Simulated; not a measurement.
**The complex V_F-Pt_Mg in MgF2 (P4_2/mnm) at charge 0**

How does the lattice of MgF2 (P4_2/mnm) respond to V_F-Pt_Mg at charge 0, and which states lie at the filling edge? The model is a cell of 72 host atoms with 1 site emptied and Pt put on another atom's site.

Calculated with an electronic-structure code; plane-wave PAW DFT, PBEsol; relaxation and single points of a defect supercell.

### Step 1. The starting structure

The cell holds 71 atoms: 23 Mg, 47 F and 1 Pt. Cell: a = 9.279 Å, b = 9.279 Å, c = 9.191 Å, α = 90.0°, β = 90.0°, γ = 90.0°. It derives from MgF2 (space group P4_2/mnm). Nearest the centre at fractional (0.326, 0.674, 0.500): Pt25 at 1.00 Å, F28 at 2.24 Å, F32 at 2.24 Å, F27 at 2.24 Å, F34 at 2.24 Å, Mg61 at 2.75 Å, Mg67 at 2.75 Å, F29 at 2.99 Å.

Structure file:

```xyz
71
Lattice="9.2787 0.0000 0.0000 0.0000 9.2787 0.0000 0.0000 0.0000 9.1909" Properties=species:S:1:pos:R:3 pbc="T T T"
Mg    2.3197    2.3197    1.5318
Mg    0.0000    0.0000    0.0000
F     3.2315    3.2315    0.0000
F     3.7276    0.9118    1.5318
F     1.4079    1.4079    0.0000
F     0.9118    3.7276    1.5318
Mg    2.3197    2.3197    4.5955
Mg    0.0000    0.0000    3.0636
F     3.2315    3.2315    3.0636
F     3.7276    0.9118    4.5955
F     1.4079    1.4079    3.0636
F     0.9118    3.7276    4.5955
Mg    2.3197    2.3197    7.6591
Mg    0.0000    0.0000    6.1273
F     3.2315    3.2315    6.1273
F     3.7276    0.9118    7.6591
F     1.4079    1.4079    6.1273
F     0.9118    3.7276    7.6591
Mg    2.3197    6.9591    1.5318
Mg    0.0000    4.6394    0.0000
F     3.2315    7.8709    0.0000
F     3.7276    5.5512    1.5318
F     1.4079    6.0472    0.0000
F     0.9118    8.3669    1.5318
Pt    2.3197    6.9591    4.5955
Mg    0.0000    4.6394    3.0636
F     3.2315    7.8709    3.0636
F     1.4079    6.0472    3.0636
F     0.9118    8.3669    4.5955
Mg    2.3197    6.9591    7.6591
Mg    0.0000    4.6394    6.1273
F     3.2315    7.8709    6.1273
F     3.7276    5.5512    7.6591
F     1.4079    6.0472    6.1273
F     0.9118    8.3669    7.6591
Mg    6.9591    2.3197    1.5318
Mg    4.6394    0.0000    0.0000
F     7.8709    3.2315    0.0000
F     8.3669    0.9118    1.5318
F     6.0472    1.4079    0.0000
F     5.5512    3.7276    1.5318
Mg    6.9591    2.3197    4.5955
Mg    4.6394    0.0000    3.0636
F     7.8709    3.2315    3.0636
F     8.3669    0.9118    4.5955
F     6.0472    1.4079    3.0636
F     5.5512    3.7276    4.5955
Mg    6.9591    2.3197    7.6591
Mg    4.6394    0.0000    6.1273
F     7.8709    3.2315    6.1273
F     8.3669    0.9118    7.6591
F     6.0472    1.4079    6.1273
F     5.5512    3.7276    7.6591
Mg    6.9591    6.9591    1.5318
Mg    4.6394    4.6394    0.0000
F     7.8709    7.8709    0.0000
F     8.3669    5.5512    1.5318
F     6.0472    6.0472    0.0000
F     5.5512    8.3669    1.5318
Mg    6.9591    6.9591    4.5955
Mg    4.6394    4.6394    3.0636
F     7.8709    7.8709    3.0636
F     8.3669    5.5512    4.5955
F     6.0472    6.0472    3.0636
F     5.5512    8.3669    4.5955
Mg    6.9591    6.9591    7.6591
Mg    4.6394    4.6394    6.1273
F     7.8709    7.8709    6.1273
F     8.3669    5.5512    7.6591
F     6.0472    6.0472    6.1273
F     5.5512    8.3669    7.6591
```

The host's dielectric constants go in as inputs: (2.03, 2.03, 2.06) for the electrons alone, (5.73, 5.73, 4.84) with the ions, from a response run on this crystal (DFPT, PBEsol) at that run's own cell.

The cell's shortest repeat is 9.2 Å.

The total moment is held at 1 μB.

### Step 2. Geometry, PBEsol

Random displacements of about 0.05 Å break the site symmetry at the start, so that the relaxation can reach a distorted minimum if there is one. Forces are taken at one point at (¼, ¼, ¼). The electron count is odd, so at least one spin is unpaired; this run locks the moment at 1 μB.

q0_M1.relax/input.yaml reads:

```yaml
crystal:
  lattice:
    - [4.63936861, 0.0, 0.0]
    - [0.0, 4.63936861, 0.0]
    - [0.0, 0.0, 3.06364118]
  atoms:
    - { symbol: Mg, position: [0.5, 0.5, 0.5] }
    - { symbol: Mg, position: [0.0, 0.0, 0.0] }
    - { symbol: F, position: [0.69653738, 0.69653738, 0.0] }
    - { symbol: F, position: [0.80346262, 0.19653738, 0.5] }
    - { symbol: F, position: [0.30346262, 0.30346262, 0.0] }
    - { symbol: F, position: [0.19653738, 0.80346262, 0.5] }
  supercell: [2, 2, 3]
  defects: [{ vacancy: 27 }, { substitution: { at: 24, symbol: Pt } }]
basis:
  ecutwfc: 420
  xc_grid: 2
hamiltonian:
  xc: pbesol
  pseudopotentials: { kind: paw, paw: { folder: soft_1 }, xc_functional: pbe }
kpoints:
  mp_grid: { grid: [1, 1, 1], shift: [0.25, 0.25, 0.25] }
magnetization:
  spin_polarized: true
  initial_magnetization: 1
  spin_locking: { lock_magnetization: hard }
scf:
  occupations: { method: fixed }
  max_iter: 80
output:
  forces: true
  charged_corrections:
    epsilon: [2.03, 2.03, 2.06]
    static_epsilon: [5.73, 5.73, 4.84]
    defect_position: [0.325866, 0.674134, 0.5]
relax:
  f_tol: 0.02
  max_steps: 80
  random_displacement: { amplitude: 0.05, seed: 8475 }
checkpoint:
  write: "../q0_M1.relax.run"
  compress: false
  write_wavefunctions: true
  write_every: 100000
```

Command:

```bash
$ dft run input.yaml --threads 4 --pin off --max-ram 15073MiB --backend cpu --events-out ev --progress --plain --runs-dir out
```

Numbers of over 12 decimals in the logs are rounded to 6 here.

Log:

```text
[... repeated set-up lines and file paths are left out, and long positions are rounded to six places ...]
Engine: dft, aarch64-unknown-linux-gnu
Pseudopotentials: kind: paw
Pseudopotential: Mg, paw, valence charge 10, recommended cutoff 420 eV (normal), soft_1/Mg.paw
Pseudopotential: F, paw, valence charge 7, recommended cutoff 420 eV (normal), soft_1/F.paw
Pseudopotential: Pt, paw, valence charge 18, recommended cutoff 420 eV (normal), soft_1/Pt.paw
Functional definition: PBEsol
  exchange = pbesol_x
  correlation = pbesol_c
Crystal: 71 atoms, lattice volume = 791.292 Å³
Basis set: ecut = 420 eV, 15483 PW (Γ), exchange–correlation on 128×128×128 points (8 copies of the dense FFT grid, shifted against one another)
Bands: 360, of which v1, the nominal top of the filled ones, is band 289 counted from 1 (288 counted from 0)
Symmetry: 1 space group operations
k-points: 1
Non-local potential: Mg, projectors of the file, l = 0: 3, l = 1: 2, l = 2: 1
Non-local potential: F, projectors of the file, l = 0: 2, l = 1: 2, l = 2: 1
Non-local potential: Pt, projectors of the file, l = 0: 3, l = 1: 2, l = 2: 2, l = 3: 1
PAW form: soft (Blöchl's): semilocal exchange-correlation on the pseudo side does not see the compensation charge
PAW frozen core: Mg, regenerated for the run's functional, and the local potential with it (the file was generated under x = pbe(κ = 0.804, μ = 0.219515), c = pbe(β = 0.066725))
PAW frozen core: F, regenerated for the run's functional, and the local potential with it (the file was generated under x = pbe(κ = 0.804, μ = 0.219515), c = pbe(β = 0.066725))
PAW frozen core: Pt, regenerated for the run's functional, and the local potential with it (the file was generated under x = pbe(κ = 0.804, μ = 0.219515), c = pbe(β = 0.066725))
PAW one-centre angular grid: Mg, 110 points (default); XC on 64 Gauss nodes
PAW one-centre angular grid: F, 110 points (default); XC on 64 Gauss nodes
PAW one-centre angular grid: Pt, 590 points (default); XC on 64 Gauss nodes
Initial density: superposition of atomic densities (chi_scale 0.1, normalization cell, long waves kept (reshape's long-wave potential 0.43 eV rms))
Starting moments: Σ|m| = 1 μB on 71 of 71 sites
Initial wavefunctions: pseudopotential atomic-orbital guess
Functional: x = pbesol(κ = 0.804, μ = 0.123457), c = pbesol(β = 0.046)
SCF iter   1: F=—  HF=-94119.445317 eV  |F-HF|=—  |Δ(HF+E_count)|=         —  Δρ=6.23e-2 (↑6.18e-2 ↓6.23e-2)  dr2=9.08e1  dr2_m=4.21e-1  M=1.000 μB ∫|m|=1.083 μB  β_m=0.30  ethr=3.10e-3  ⟨swp⟩=4.0  Hψ=2144  notcnv=0  defer=138
preconditioner: auto → Resta (q_TF=auto, 2.588 Å⁻¹)  ε∞=3.1  [insulator: Δε(μ)=1.158 eV  Ē_g=17.992 eV  n_scr=250 (ndim 8)  ℏωp=25.9 eV  f_vac=0.006  ε∞_Penn≈3.1]
spin=Collinear: Resta preconditioning applied to the charge; magnetization (m = ρ↑ − ρ↓) channel mixes plain (no charge-response kernel on spin).
SCF iter   2: F=—  HF=-94098.617940 eV  |F-HF|=—  |Δ(HF+E_count)|=    2.08e1  Δρ=3.48e-2 (↑3.42e-2 ↓3.48e-2)  dr2=2.99e1  dr2_m=2.91e-1  M=1.000 μB ∫|m|=1.073 μB  β_m=0.46  ethr=3.10e-3  ⟨swp⟩=3.0  Hψ=1313  notcnv=0  defer=134
SCF iter   3: F=—  HF=-94091.016116 eV  |F-HF|=—  |Δ(HF+E_count)|=    7.60e0  Δρ=1.26e-2 (↑1.19e-2 ↓1.26e-2)  dr2=5.01e0  dr2_m=4.74e-2  M=1.000 μB ∫|m|=1.099 μB  β_m=0.62  ethr=3.10e-3  ⟨swp⟩=2.5  Hψ=1305  notcnv=0  defer=136
SCF iter   4: F=—  HF=-94089.955359 eV  |F-HF|=—  |Δ(HF+E_count)|=    1.06e0  Δρ=3.63e-3 (↑3.37e-3 ↓3.63e-3)  dr2=3.48e-1  dr2_m=1.71e-3  M=1.000 μB ∫|m|=1.146 μB  β_m=0.65  ethr=8.68e-4  ⟨swp⟩=3.0  Hψ=1356  notcnv=0  defer=135
SCF iter   5: F=—  HF=-94089.925293 eV  |F-HF|=—  |Δ(HF+E_count)|=   3.01e-2  Δρ=1.79e-3 (↑1.79e-3 ↓1.61e-3)  dr2=7.51e-2  dr2_m=4.78e-4  M=1.000 μB ∫|m|=1.168 μB  β_m=0.65  ethr=6.03e-5  ⟨swp⟩=2.5  Hψ=1128  notcnv=0  defer=139
SCF iter   6: F=—  HF=-94089.928152 eV  |F-HF|=—  |Δ(HF+E_count)|=   2.86e-3  Δρ=6.56e-4 (↑5.81e-4 ↓6.56e-4)  dr2=1.02e-2  dr2_m=1.25e-4  M=1.000 μB ∫|m|=1.180 μB  β_m=0.73  ethr=1.30e-5  ⟨swp⟩=3.0  Hψ=1029  notcnv=0  defer=139
SCF iter   7: F=—  HF=-94089.933422 eV  |F-HF|=—  |Δ(HF+E_count)|=   5.27e-3  Δρ=3.81e-4 (↑3.81e-4 ↓3.09e-4)  dr2=4.48e-3  dr2_m=2.61e-5  M=1.000 μB ∫|m|=1.187 μB  β_m=0.66  ethr=1.77e-6  ⟨swp⟩=3.0  Hψ=1170  notcnv=0  defer=139
SCF iter   8: F=—  HF=-94089.935646 eV  |F-HF|=—  |Δ(HF+E_count)|=   2.22e-3  Δρ=8.26e-5 (↑6.74e-5 ↓8.26e-5)  dr2=1.06e-4  dr2_m=7.86e-6  M=1.000 μB ∫|m|=1.192 μB  β_m=0.80  ethr=7.76e-7  ⟨swp⟩=2.0  Hψ=1305  notcnv=0  defer=139
SCF iter   9: F=—  HF=-94089.935832 eV  |F-HF|=—  |Δ(HF+E_count)|=   1.86e-4  Δρ=5.15e-5 (↑5.15e-5 ↓4.39e-5)  dr2=3.72e-5  dr2_m=1.81e-6  M=1.000 μB ∫|m|=1.195 μB  β_m=0.71  ethr=1.83e-8  ⟨swp⟩=2.0  Hψ=1067  notcnv=0  defer=139
SCF iter  10: F=—  HF=-94089.935835 eV  |F-HF|=—  |Δ(HF+E_count)|=   3.05e-6  Δρ=1.43e-5 (↑1.43e-5 ↓1.38e-5)  dr2=2.31e-6  dr2_m=5.97e-7  M=1.000 μB ∫|m|=1.196 μB  β_m=0.76  ethr=1.73e-9  ⟨swp⟩=2.0  Hψ=2274  notcnv=0
SCF iter  11: F=-94089.935837 eV  HF=-94089.935837 eV  |F-HF|=1.59e-7  |Δ(HF+E_count)|=   2.53e-6  Δρ=6.32e-6 (↑6.32e-6 ↓4.79e-6)  dr2=2.85e-7  dr2_m=1.32e-7  M=1.000 μB ∫|m|=1.197 μB  ethr=4.00e-10  ⟨swp⟩=3.0  Hψ=1714  notcnv=0
SCF 1 converged in 11 iterations: F = -94089.935837 eV  dr2 = 2.85e-7
  greatest PAW one-centre occupation: 1.000 electrons in one spin orbital (limit 2), on the Mg atom at site 35 (counted from 0), in its partial waves of l = 0
relax step   1: F+E_penalty+E_count = -94089.93583738 eV  Δ(F+E_penalty+E_count) = +0.000e0 eV  max|allowed force component| = 4.741e0 eV/Å  Δτ_max = 0.0000 Å  (11 SCF iters, dr2 threshold 1.00e-5 eV, accepted)
[... the SCF cycles and remarks between the steps are left out from here to the last step ...]
relax step   2: F+E_penalty+E_count = -94092.21951136 eV  Δ(F+E_penalty+E_count) = -2.284e0 eV  max|allowed force component| = 1.815e0 eV/Å  Δτ_max = 0.1960 Å  (6 SCF iters, dr2 threshold 1.00e-4 eV, accepted)
relax step   3: F+E_penalty+E_count = -94093.10304562 eV  Δ(F+E_penalty+E_count) = -8.835e-1 eV  max|allowed force component| = 3.690e-1 eV/Å  Δτ_max = 0.2000 Å  (6 SCF iters, dr2 threshold 1.00e-4 eV, accepted)
relax step   4: F+E_penalty+E_count = -94093.14425555 eV  Δ(F+E_penalty+E_count) = -4.121e-2 eV  max|allowed force component| = 2.223e-1 eV/Å  Δτ_max = 0.1369 Å  (7 SCF iters, dr2 threshold 8.51e-6 eV, accepted)
relax step   5: F+E_penalty+E_count = -94093.16574563 eV  Δ(F+E_penalty+E_count) = -2.149e-2 eV  max|allowed force component| = 1.277e-1 eV/Å  Δτ_max = 0.0500 Å  (7 SCF iters, dr2 threshold 3.09e-6 eV, accepted)
relax step   6: F+E_penalty+E_count = -94093.17408181 eV  Δ(F+E_penalty+E_count) = -8.336e-3 eV  max|allowed force component| = 2.645e-2 eV/Å  Δτ_max = 0.0281 Å  (5 SCF iters, dr2 threshold 5.38e-6 eV, accepted)
SCF iter   1: F=—  HF=-94093.173364 eV  |F-HF|=—  |Δ(HF+E_count)|=         —  Δρ=3.44e-4 (↑3.03e-4 ↓3.44e-4)  dr2=2.22e-3  dr2_m=6.89e-5  M=1.000 μB ∫|m|=1.149 μB  β_m=0.30  ethr=1.33e-6  ⟨swp⟩=5.0  Hψ=1528  notcnv=0  defer=139
SCF iter   2: F=—  HF=-94093.173047 eV  |F-HF|=—  |Δ(HF+E_count)|=   3.16e-4  Δρ=2.31e-4 (↑1.99e-4 ↓2.31e-4)  dr2=7.08e-4  dr2_m=3.50e-5  M=1.000 μB ∫|m|=1.149 μB  β_m=0.48  ethr=3.84e-7  ⟨swp⟩=2.0  Hψ=781  notcnv=0  defer=139
SCF iter   3: F=—  HF=-94093.172930 eV  |F-HF|=—  |Δ(HF+E_count)|=   1.17e-4  Δρ=7.61e-5 (↑6.55e-5 ↓7.61e-5)  dr2=7.87e-5  dr2_m=3.77e-6  M=1.000 μB ∫|m|=1.149 μB  β_m=0.54  ethr=1.23e-7  ⟨swp⟩=2.0  Hψ=1115  notcnv=0  defer=134
SCF iter   4: F=—  HF=-94093.174827 eV  |F-HF|=—  |Δ(HF+E_count)|=   1.90e-3  Δρ=1.37e-5 (↑1.23e-5 ↓1.37e-5)  dr2=3.36e-6  dr2_m=6.58e-8  M=1.000 μB ∫|m|=1.149 μB  β_m=0.62  ethr=1.36e-8  ⟨swp⟩=2.0  Hψ=1110  notcnv=0  defer=134
SCF iter   5: F=—  HF=-94093.174827 eV  |F-HF|=—  |Δ(HF+E_count)|=   8.67e-7  Δρ=5.74e-6 (↑5.50e-6 ↓5.74e-6)  dr2=5.38e-7  dr2_m=4.23e-9  M=1.000 μB ∫|m|=1.149 μB  β_m=0.63  ethr=5.82e-10  ⟨swp⟩=2.0  Hψ=1115  notcnv=0  defer=134
SCF iter   6: F=-94093.174827 eV  HF=-94093.174827 eV  |F-HF|=1.29e-8  |Δ(HF+E_count)|=   7.83e-8  Δρ=1.57e-6 (↑1.54e-6 ↓1.57e-6)  dr2=4.81e-8  dr2_m=8.00e-10  M=1.000 μB ∫|m|=1.149 μB  ethr=1.73e-11  ⟨swp⟩=4.0  Hψ=2172  notcnv=0
SCF 7 converged in 6 iterations: F = -94093.174827 eV  dr2 = 4.81e-8
relax step   7: F+E_penalty+E_count = -94093.17482750 eV  Δ(F+E_penalty+E_count) = -7.457e-4 eV  max|allowed force component| = 1.493e-2 eV/Å  Δτ_max = 0.0061 Å  (6 SCF iters, accepted)
NSCF: frozen V_eff on 1 k-points
the band table was solved once a step of the walk had ended and its energy, with any forces and stress, was formed, with the checks that follow a solve (3026 applications of the Hamiltonian). They found nothing against the state; [...]
SCF converged after 6 iterations
Stability checked in part: among states of this total moment the steps that led to this state did not find it unstable. No probe was made; neither looks for a lower state of another moment (fixed_total_moment; see scf.lower_state_search)
Magnetization: 1.0000 μB (289.0000 up, 288.0000 down)
Absolute magnetization: 1.1491 μB (∫|ρ↑−ρ↓|, with the PAW one-centre terms)
Spin contamination: 0.0070 ħ² per cell (⟨S²⟩ above its minimum at these occupations)
Per-site moments (μB) at R_I (Å): [(-3.90302700008157e-6, 0.818685), (-2.8955674139382755e-6, 0.818274), (7.31826772473709e-6, 0.823916), [... 68 left out ...]
Free energy (F): -94093.174827 eV
Harris-Foulkes:  -94093.174827 eV  (|F-HF|=1.29e-8)
Internal energy: -94093.174827 eV  (E = F + TS)
E sigma→0 (E₀):  -94093.174827 eV
Fermi energy:    6.148338 (↑ 6.148338, ↓ 5.335459) eV
--- Per-component energies (eV) ---
  E_band       = -9832.848118
  E_kinetic    = 11574.263917
  E_local      = -66464.224860  (includes V_loc(G=0)·N_el)
  E_nonlocal   = 8815.265738
  E_hartree    = 23326.298432
  E_xc         = -4431.616928
  E_vxc        = -5696.381658  (∫ρ·V_xc dr)
  E_paw        = -25331.583860  (= ΣΔE_a)
  E_vpaw       = -4714.401458  (= ΣTr[D̂ρ^β])
  E_aug_tail   = 0.030401  (compensation charges beyond the density's cutoff)
  E_ewald      = -41585.243339
  E_core_change = 3.635670  (= ΣΔE_core)
  E_smearing   = -0.000000  (= −TS)
  E_closure    = 0.000000  (closes the sum)
  Σ components = -94093.174827   (vs F -94093.174827, Δ=0.00e0)
--- Forces (eV/Å), atoms counted from 1 ---
  atom   1  Mg     0.00305112     0.00286534     0.00030139
  atom   2  Mg    -0.00597054     0.00444831     0.00077460
  [... 16 atoms left out ...]
  atom  19  Mg    -0.00351202     0.00032459    -0.00224916
  [... 5 atoms left out ...]
  atom  25  Pt     0.00607683    -0.00583803     0.00088530
  [... 1 atom left out ...]
  atom  27  F      0.00077186    -0.00097724     0.00101436
  atom  28  F     -0.00484413    -0.00230493    -0.00671169
  atom  29  F     -0.00320227     0.00324651     0.00006032
  [... 2 atoms left out ...]
  atom  32  F      0.00258242     0.00436953     0.00478284
  atom  33  F     -0.00143537     0.00096561     0.00454018
  atom  34  F      0.00203051    -0.00168865    -0.00241551
  [... 26 atoms left out ...]
  atom  61  Mg    -0.01132659     0.01202507     0.00621882
  [... 5 atoms left out ...]
  atom  67  Mg    -0.01441068     0.01265233    -0.00814603
  [... 4 atoms left out ...]
  max |Σ_I F_I| component: 5.88e-5 eV/Å
--- Band table (eV) ---
  k-point 0 ↑: bands = ["-91.3689", "-68.3941", "-68.3934", "-68.1586", [... 352 left out ...] "17.9340", "17.9794", "18.0063", "18.0261"]
  k-point 0 ↓: bands = ["-90.9046", "-68.3952", "-68.3945", "-68.1586", [... 352 left out ...] "17.9386", "17.9848", "18.0076", "18.0287"]
--- Relaxed structure (7 steps of the walk, 7 accepted, 0 SCFs on fresh bases) ---
  F+E_penalty+E_count = -94093.17482750 eV   max|allowed force component| = 1.493e-2 eV/Å
  atoms:
    - { symbol: Mg, position: [0.248652, 0.250771, 0.166742] }
    - { symbol: Mg, position: [0.001009, -0.000137, 0.000305] }
    [... 16 atoms left out ...]
    - { symbol: Mg, position: [0.249923, 0.750655, 0.163728] }
    [... 5 atoms left out ...]
    - { symbol: Pt, position: [0.290117, 0.710751, 0.500309] }
    [... 1 atom left out ...]
    - { symbol: F, position: [0.368275, 0.837355, 0.320254] }
    - { symbol: F, position: [0.161303, 0.633265, 0.318589] }
    - { symbol: F, position: [0.090335, 0.910548, 0.500288] }
    [... 2 atoms left out ...]
    - { symbol: F, position: [0.367592, 0.839600, 0.682047] }
    - { symbol: F, position: [0.402563, 0.598438, 0.840041] }
    - { symbol: F, position: [0.163449, 0.632655, 0.680368] }
    [... 26 atoms left out ...]
    - { symbol: Mg, position: [0.495861, 0.504847, 0.327965] }
    [... 5 atoms left out ...]
    - { symbol: Mg, position: [0.496097, 0.504939, 0.672701] }
    [... 4 atoms left out ...]
```

Elapsed: 2.9 min, on 4 threads of Arm Neoverse V2, shared host; peak memory 3.2 GiB; 12 min of CPU time.

Relaxation path:

```csv
step,energy less that of the first step (eV),largest force component (eV/Å)
1,0.0000,4.7411
2,-2.2837,1.8152
3,-3.1672,0.3690
4,-3.2084,0.2223
5,-3.2299,0.1277
6,-3.2382,0.0264
7,-3.2390,0.0149
```

The atoms that moved most (Å, from the sites as typed, ahead of the random displacement, the mean shift of all atoms taken out):

```csv
atom,dx,dy,dz,length
Pt25,0.369,-0.369,0.000,0.522
F27,0.182,-0.106,-0.123,0.244
F34,0.106,-0.182,0.123,0.244
F28,0.086,-0.176,-0.138,0.240
F32,0.176,-0.085,0.139,0.240
F47,-0.116,0.116,0.000,0.163
F29,-0.077,0.077,0.000,0.109
F45,-0.059,0.059,0.000,0.083
```

The largest force component ends at 0.0149 eV/Å, within the tolerance of 0.02 eV/Å. The energy fell by 3.24 eV, counted from the randomly displaced start.

The atoms nearest to the centre after the run:

```csv
atom,distance (Å)
Pt25,0.475
F34,2.273
F27,2.275
F28,2.292
F32,2.304
Mg61,2.730
Mg67,2.735
F29,3.096
```

(Continued in part 2 of 2.)

[Logs are printed without paths, hosts, clocks, repeated set-up lines and the standing remarks that a program may print on its own settings, such as how far it seeks lower states.]

[Hosts, paths, dates, database ids (printed as entryN), source tags and the programs' standing remarks are cut or masked in the printed files.]

[A defect's name tells the site on which it was built; relaxed atoms can leave that site.]

[For some hosts the program warned that the k-mesh of the response run may be too coarse for force constants and the static dielectric constant; such warnings are not shown here.]
